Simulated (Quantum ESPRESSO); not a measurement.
Records of electronic-structure calculations.

```json
{"subject": "Near-edge structure at the O K edge of SiO2 (Quartz, P3_121)", "lattice_ang": [[4.9158, 0.0, 0.0], [-2.4579, 4.2572, 0.0], [0.0, 0.0, 5.4091]], "atoms": [["Si", 0.4697, 0.4697, 0.0], ["Si", 0.0, 0.5303, 0.6667], ["Si", 0.5303, 0.0, 0.3333], ["O", 0.8538, 0.268, 0.4523], ["O", 0.732, 0.5858, 0.7857], ["O", 0.4142, 0.1462, 0.119], ["O", 0.268, 0.8538, 0.5477], ["O", 0.5858, 0.732, 0.2143], ["O", 0.1462, 0.4142, 0.881]], "method": "X-ray absorption near-edge structure, plane-wave PAW PBE, one-electron final states by a Lanczos continued fraction (and 2 further levels or steps)", "program": "Quantum ESPRESSO 7.5", "settings_of_one_run": "absorber element O, edge K, core hole FCH, operator dipole, 5×5×4 k-mesh, broadening Lorentzian half width 0.4 eV, core width tabulated 0.1559 eV, cutoff 50 Ry, hole distance 4.916 Å", "notes": "The holes are only 4.9 Å apart, so the shape is probably not converged with cell size; no larger cell was run here. The structure is a published determination, not relaxed.", "results": {"absorber_and_edge": "O K, atom 4 of the ground-state input (counted from 1)", "surroundings": "2 Si at 1.61 Å (bent, 144°, site symmetry 1)", "highest_intensity_below_16_ev": "4.8 eV above the zero, height 2.76", "photon_energy_of_the_zero_with_the_added_terms": "533.0 eV (raw 541.9 eV; uncertain by a few eV)"}}
```

Wall times in the study that this comes from, which may hold more runs than are used here (PBE, SiO2, 9 atoms), on shared hosts:

| program | run | k-mesh | cutoff | core hole | hardware | runs | wall time |
| --- | --- | --- | --- | --- | --- | --- | --- |
| Quantum ESPRESSO's pw.x | SCF | 6×6×5 | 50 Ry | – | 8 MPI ranks of Arm Neoverse N1 | 1 | 7.7 min |
| Quantum ESPRESSO's xspectra.x | absorption spectrum | 5×5×4 | 50 Ry | – | 8 MPI ranks of Arm Neoverse N1 | 1 | 2.4 min |
| Quantum ESPRESSO's xspectra.x | a stored spectrum broadened anew | 5×5×4 | 50 Ry | – | 1 thread of Arm Neoverse N1 | 1 | 6.4 s |
| Quantum ESPRESSO's pw.x | SCF | 4×4×4 | 50 Ry | – | 8 MPI ranks of Arm Neoverse N1 | 1 | 51 s |
| Quantum ESPRESSO's ld1.x | pseudopotential | – | – | FCH | 1 thread of Arm Neoverse N1 | 1 | 0.76 s |
| Quantum ESPRESSO's pw.x | SCF | 4×4×4 | 50 Ry | FCH | 8 MPI ranks of Arm Neoverse N1 | 1 | 73 s |
| Quantum ESPRESSO's xspectra.x | absorption spectrum | 5×5×4 | 50 Ry | FCH | 8 MPI ranks of Arm Neoverse N1 | 1 | 2.8 min |
| Quantum ESPRESSO's xspectra.x | a stored spectrum broadened anew | 5×5×4 | 50 Ry | FCH | 1 thread of Arm Neoverse N1 | 2 | 6.9 s each |

Each time is that of one step. Some steps read the files of earlier runs, which need not all be listed here.

[Logs are printed without paths, hosts, clocks, repeated set-up lines and the standing remarks that a program may print on its own settings, such as how far it seeks lower states.]

[Hosts, paths, dates, database ids (printed as entryN), source tags and the programs' standing remarks are cut or masked in the printed files.]

[Lists of maxima count a maximum above −3 eV only where it reaches 4 % of the highest in the window and stands out from its surroundings by 2 % of it (1.5 % where it reaches 55 %); shoulders and weaker maxima are passed over, and of the rest the first, up to two pre-edge ones and the few strongest are named.]
